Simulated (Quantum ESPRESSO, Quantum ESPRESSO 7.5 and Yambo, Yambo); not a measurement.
**A GW chain in Yambo: TlBr (Pm-3m)**

Aim: the G0W0 gap of TlBr (Pm-3m) on PBE, step by step.

Method: PBE and many-body steps on it, plane waves, in Quantum ESPRESSO 7.5 and Yambo 5.3.0.

This is a report of a sequence of runs, with most program output left out.

### 1. The structure

The structure is cubic, space group Pm-3m (No. 221). The conventional cell has a = 3.980 Å, b = 3.980 Å, c = 3.980 Å, α = 90.00°, β = 90.00°, γ = 90.00°. Tl has 8 Br at 3.45 Å nearest. Nearest to Br lie 8 Tl at 3.45 Å. Farther neighbours and most contacts between anions are not listed.

Structure file:

```cif
data_structure
_symmetry_space_group_name_H-M 'Pm-3m'
_symmetry_Int_Tables_number 221
_cell_length_a 3.9800
_cell_length_b 3.9800
_cell_length_c 3.9800
_cell_angle_alpha 90.000
_cell_angle_beta 90.000
_cell_angle_gamma 90.000
_cell_volume 63.04
loop_
_atom_site_label
_atom_site_type_symbol
_atom_site_symmetry_multiplicity
_atom_site_Wyckoff_symbol
_atom_site_fract_x
_atom_site_fract_y
_atom_site_fract_z
_atom_site_occupancy
Tl1 Tl 1 a 0.00000 0.00000 0.00000 1
Br1 Br 1 b 0.50000 0.50000 0.50000 1
```

The cell and positions come from the Crystallography Open Database and are kept as given unless a step says otherwise. Spin-orbit coupling is left out unless a step names it.

### 2. Ground state

This step: Quantum ESPRESSO 7.5; DFT, PBE, plane waves, norm-conserving pseudopotentials.

The ground-state density comes first.

Input file pw.in:

```
&control
  calculation = 'scf'
  prefix = 'x'
  outdir = 'o'
  pseudo_dir = 'pseudo'
/
&system
  ibrav = 0
  nat = 2
  ntyp = 2
  ecutwfc = 54.0
  nbnd = 15
  force_symmorphic = .true.
/
&electrons
  conv_thr = 1e-10
  electron_maxstep = 80
  mixing_beta = 0.5
/
ATOMIC_SPECIES
  Tl 204.38 Tl.upf
  Br 79.904 Br.upf
CELL_PARAMETERS angstrom
  3.9800000000 0.0000000000 0.0000000000
  0.0000000000 3.9800000000 0.0000000000
  0.0000000000 0.0000000000 3.9800000000
ATOMIC_POSITIONS crystal
  Tl 0.0000000000 0.0000000000 0.0000000000
  Br 0.5000000000 0.5000000000 0.5000000000
K_POINTS automatic
  6 6 6 0 0 0
```

The run is started by

```
$ OMP_NUM_THREADS=1 mpirun -n 4 pw.x -nk 4 -in pw.in > pw.out
```

The job ended after 6.6 s (4 MPI ranks of Arm Neoverse N1, shared host; peak memory 0.23 GiB).

Numbers from this step:

| Item | Value |
| --- | --- |
| total energy | -2084.4321 eV |
| gap | 1.863 eV |
| k of the valence top | 0, 0, -0.5 |
| k of the conduction bottom | 0, 0, -0.5 |
| least direct gap | 1.863 eV |

The gap is direct, at (0.000, 0.000, -0.500).

### 3. Bands along the symmetry lines

Levels along a band path, at the cheap level, show where the edges lie and whether the meshes to come will hold them.

Input file pw.in:

```
&control
  calculation = 'bands'
  prefix = 'x'
  outdir = 'o'
  pseudo_dir = 'pseudo'
/
&system
  ibrav = 0
  nat = 2
  ntyp = 2
  ecutwfc = 54.0
  nbnd = 16
  force_symmorphic = .true.
/
&electrons
  conv_thr = 1e-9
  electron_maxstep = 80
  diago_full_acc = .true.
  diago_thr_init = 5e-6
/
ATOMIC_SPECIES
  Tl 204.38 Tl.upf
  Br 79.904 Br.upf
CELL_PARAMETERS angstrom
  3.9800000000 0.0000000000 0.0000000000
  0.0000000000 3.9800000000 0.0000000000
  0.0000000000 0.0000000000 3.9800000000
ATOMIC_POSITIONS crystal
  Tl 0.0000000000 0.0000000000 0.0000000000
  Br 0.5000000000 0.5000000000 0.5000000000
K_POINTS crystal
  50
  0.00000000 0.00000000 0.00000000 1
  0.00000000 0.06250000 0.00000000 1
  0.00000000 0.12500000 0.00000000 1
  0.00000000 0.18750000 0.00000000 1
  0.00000000 0.25000000 0.00000000 1
  0.00000000 0.31250000 0.00000000 1
  0.00000000 0.37500000 0.00000000 1
  0.00000000 0.43750000 0.00000000 1
  0.00000000 0.50000000 0.00000000 1
  0.06250000 0.50000000 0.00000000 1
  0.12500000 0.50000000 0.00000000 1
  0.18750000 0.50000000 0.00000000 1
  0.25000000 0.50000000 0.00000000 1
  0.31250000 0.50000000 0.00000000 1
  0.37500000 0.50000000 0.00000000 1
  0.43750000 0.50000000 0.00000000 1
  0.50000000 0.50000000 0.00000000 1
  0.43750000 0.43750000 0.00000000 1
  0.37500000 0.37500000 0.00000000 1
  0.31250000 0.31250000 0.00000000 1
  0.25000000 0.25000000 0.00000000 1
  0.18750000 0.18750000 0.00000000 1
  0.12500000 0.12500000 0.00000000 1
  0.06250000 0.06250000 0.00000000 1
  0.00000000 0.00000000 0.00000000 1
  0.06250000 0.06250000 0.06250000 1
  0.12500000 0.12500000 0.12500000 1
  0.18750000 0.18750000 0.18750000 1
  0.25000000 0.25000000 0.25000000 1
  0.31250000 0.31250000 0.31250000 1
  0.37500000 0.37500000 0.37500000 1
  0.43750000 0.43750000 0.43750000 1
  0.50000000 0.50000000 0.50000000 1
  0.43750000 0.50000000 0.43750000 1
  0.37500000 0.50000000 0.37500000 1
  0.31250000 0.50000000 0.31250000 1
  0.25000000 0.50000000 0.25000000 1
  0.18750000 0.50000000 0.18750000 1
  0.12500000 0.50000000 0.12500000 1
  0.06250000 0.50000000 0.06250000 1
  0.00000000 0.50000000 0.00000000 1
  0.50000000 0.50000000 0.50000000 1
  0.50000000 0.50000000 0.43750000 1
  0.50000000 0.50000000 0.37500000 1
  0.50000000 0.50000000 0.31250000 1
  0.50000000 0.50000000 0.25000000 1
  0.50000000 0.50000000 0.18750000 1
  0.50000000 0.50000000 0.12500000 1
  0.50000000 0.50000000 0.06250000 1
  0.50000000 0.50000000 0.00000000 1
```

Run time: 4.6 s. Hardware: 4 MPI ranks; peak memory 0.2 GiB; 18 s of CPU time.

This step gave:

```yaml
gap: 1.863 eV
k_of_the_valence_top: 0, 0.5, 0
k_of_the_conduction_bottom: 0, 0.5, 0
least_direct_gap: 1.863 eV
```

The gap is 1.863 eV, as in the run before at this level.

The electronic bands at the labelled points (eV, zero at the top of the highest filled band):

| point | band 7 | band 8 | band 9 | band 10 | band 11 | band 12 | band 13 | band 14 |
| --- | --- | --- | --- | --- | --- | --- | --- | --- |
| Γ | -4.65 | -1.30 | -1.30 | -1.30 | 7.02 | 7.02 | 7.23 | 7.23 |
| halfway | -5.10 | -1.06 | -1.06 | -0.92 | 4.08 | 6.49 | 6.49 | 7.40 |
| X | -5.53 | -0.80 | -0.80 | 0.00 | 1.86 | 5.77 | 5.77 | 8.04 |
| halfway | -5.00 | -2.09 | -1.12 | -0.76 | 3.40 | 5.11 | 6.39 | 8.69 |
| M | -3.75 | -2.92 | -2.92 | -0.71 | 4.88 | 4.88 | 7.39 | 7.70 |
| halfway | -4.99 | -2.18 | -0.91 | -0.37 | 3.63 | 5.45 | 6.50 | 8.66 |
| Γ | -4.65 | -1.30 | -1.30 | -1.30 | 7.02 | 7.02 | 7.23 | 7.23 |
| halfway | -4.73 | -1.84 | -1.84 | -0.57 | 4.45 | 4.45 | 4.91 | 10.01 |
| R | -2.76 | -1.92 | -1.92 | -1.92 | 2.15 | 2.15 | 2.15 | 12.81 |
| halfway | -4.47 | -2.06 | -1.43 | -1.39 | 3.49 | 3.65 | 5.83 | 9.77 |
| X | -5.53 | -0.80 | -0.80 | 0.00 | 1.86 | 5.77 | 5.77 | 8.04 |
| jump to R | -2.76 | -1.92 | -1.92 | -1.92 | 2.15 | 2.15 | 2.15 | 12.81 |
| halfway | -3.34 | -2.49 | -2.49 | -1.38 | 3.42 | 3.42 | 4.13 | 9.71 |
| M | -3.75 | -2.92 | -2.92 | -0.71 | 4.88 | 4.88 | 7.39 | 7.70 |

### 4. Empty states on the mesh, 4×4×4 mesh, 414 bands

The sums over transitions need many empty states on a uniform mesh; this step solves for them.

Input file pw.in:

```
&control
  calculation = 'nscf'
  prefix = 'x'
  outdir = 'o'
  pseudo_dir = 'pseudo'
/
&system
  ibrav = 0
  nat = 2
  ntyp = 2
  ecutwfc = 54.0
  nbnd = 414
  force_symmorphic = .true.
/
&electrons
  conv_thr = 1e-9
  electron_maxstep = 80
  diago_full_acc = .true.
  diago_thr_init = 5e-6
/
ATOMIC_SPECIES
  Tl 204.38 Tl.upf
  Br 79.904 Br.upf
CELL_PARAMETERS angstrom
  3.9800000000 0.0000000000 0.0000000000
  0.0000000000 3.9800000000 0.0000000000
  0.0000000000 0.0000000000 3.9800000000
ATOMIC_POSITIONS crystal
  Tl 0.0000000000 0.0000000000 0.0000000000
  Br 0.5000000000 0.5000000000 0.5000000000
K_POINTS automatic
  4 4 4 0 0 0
```

Run time: 94 s. Hardware: 4 MPI ranks; peak memory 0.67 GiB.

This step gave:

```
gap                                                           : 1.863 eV
k of the valence top                                          : 0, 0, -0.5
k of the conduction bottom                                    : 0, 0, -0.5
least direct gap                                              : 1.863 eV
k points computed                                             : 10
lowest point of the top converged band, above the valence top : 187.2115 eV
```

On this mesh the gap is 1.863 eV.

### 5. Conversion and set-up

This step: Yambo 5.3.0; conversion and set-up on PBE, plane waves, norm-conserving pseudopotentials.

The states are converted to the many-body program's format and the q mesh is built.

The run is started by

```
$ (cd o/x.save; p2y > p2y.log; mv SAVE ../..); yambo > setup.log
```

### 6. Screening and self-energy, 4×4×4 mesh, 414 bands, screening to 217.7 eV

Now the one-shot GW correction: screening in the RPA, then the self-energy of the levels asked for.

This step: G0W0 on PBE, plane waves, norm-conserving pseudopotentials.

Input file gw3.in:

```
HF_and_locXC
gw0
dyson
ppa
em1d
rim_cut
RandQpts= 1000000
RandGvec= 1 RL
EXXRLvcs= 54 Ry
VXCRLvcs= 216 Ry
Chimod= "HARTREE"
% BndsRnXp
 1 | 414 |
%
NGsBlkXp= 16 Ry
% LongDrXp
 1 | 1 | 1 |
%
% GbndRnge
 1 | 414 |
%
DysSolver= "n"
ExtendOut
PPAPntXp= 27.21138 eV
% QPkrange
 3 | 3 | 9 | 12 |
 1 | 1 | 9 | 12 |
%
```

The run is started by

```
$ OMP_NUM_THREADS=1 mpirun -n 4 yambo -F gw3.in -J gw3 -C gw3 > gw3.log
```

Numbers from this step:

* G0W0 gap on the points computed: 2.947 eV
* starting gap on the mesh: 1.863 eV
* k of the valence top: 0, 0, -0.5
* k of the conduction bottom: 0, 0, -0.5
* least direct G0W0 gap on the computed points: 2.947 eV
* Z at the valence top: 0.8048
* Z at the conduction bottom: 0.8309

The gap on the mesh goes from 1.86 eV to 2.95 eV, a correction of +1.08 eV.

Limits: finite bands, cutoff and mesh; exchange with frozen shells missing; no spin-orbit coupling; coarse k mesh. v1 is the top filled band, c1 the lowest empty one. Levels before and after the correction, in eV, zero at the valence-band top of each column:

|  | conduction bottom | valence top |
| --- | --- | --- |
| Kohn-Sham | 1.86 | 0.00 |
| G0W0 | 2.95 | 0.00 |

|  | level | energy (eV) |
| --- | --- | --- |
| Kohn-Sham | (0 0 -0.5) v2 | -0.799 |
| Kohn-Sham | (0 0 -0.5) v1 | 0.000 |
| Kohn-Sham | (0 0 -0.5) c1 | 1.863 |
| Kohn-Sham | (0 0 -0.5) c2 | 5.773 |
| G0W0 | (0 0 -0.5) v2 | -0.719 |
| G0W0 | (0 0 -0.5) v1 | 0.000 |
| G0W0 | (0 0 -0.5) c1 | 2.947 |
| G0W0 | (0 0 -0.5) c2 | 7.035 |

### 7. Where the time went

Times are wall times on the hardware named with each run, good to a factor of about two.

| step | time | memory (GiB) |
| --- | --- | --- |
| ground state | 6.6 s | 0.23 |
| bands along the symmetry lines | 4.6 s | 0.2 |
| empty states on the mesh | 94 s | 0.67 |

### 8. Summary of results

* PBE gap: 1.86 eV, direct
* G0W0 gap on the mesh: 2.95 eV
* GW settings: 4×4×4 mesh, 414 bands, screening to 217.7 eV, Godby-Needs plasmon pole
* known limits: not at the basis limit; exchange with frozen shells missing; no spin-orbit coupling; coarse k mesh

What this shows: G0W0 moves the gap on the mesh from 1.86 eV to 2.95 eV (+1.08 eV), with Z of 0.80 and 0.83 at the edges. Only 2 of the mesh's irreducible points were corrected, so a valley elsewhere could overtake. The dearest step here is «screening and self-energy». Bands and cutoff are finite, so the gap is not at the basis limit. The miss can reach some tenths of an eV and take either sign; the mesh is an error of its own. In the G0W0 run levels were corrected at 2 k points alone, so a gap called «on the mesh» is the least over those, and an edge elsewhere would be missed. The 4×4×4 mesh is coarse for this cell, which bears on the long-range parts of exchange and screening. Where an edge is built on 6p states of lead, bismuth or thallium, scalar-relativistic gaps usually stand too wide, by a few tenths to over one eV. The norm-conserving file of at least one element keeps a d shell over frozen s and p shells of the same row. Exchange with those shells is missing from the self-energy, an error of 0.3 to 0.9 eV in cases checked, whose sign depends on which edge lies on those atoms. The many-body steps are scalar-relativistic: spin-orbit coupling is not in them.

[Paths, hosts, dates, memory and timing lines, banners, echoed tables and standing remarks are left out of the program output.]

[Logs are printed without paths, hosts, clocks, repeated set-up lines and the standing remarks that a program may print on its own settings, such as how far it seeks lower states.]

[Runs of the session that timed out or met a known fault of the program may be left out.]

[Hosts, paths, dates, database ids (printed as entryN), source tags and the programs' standing remarks are cut or masked in the printed files.]
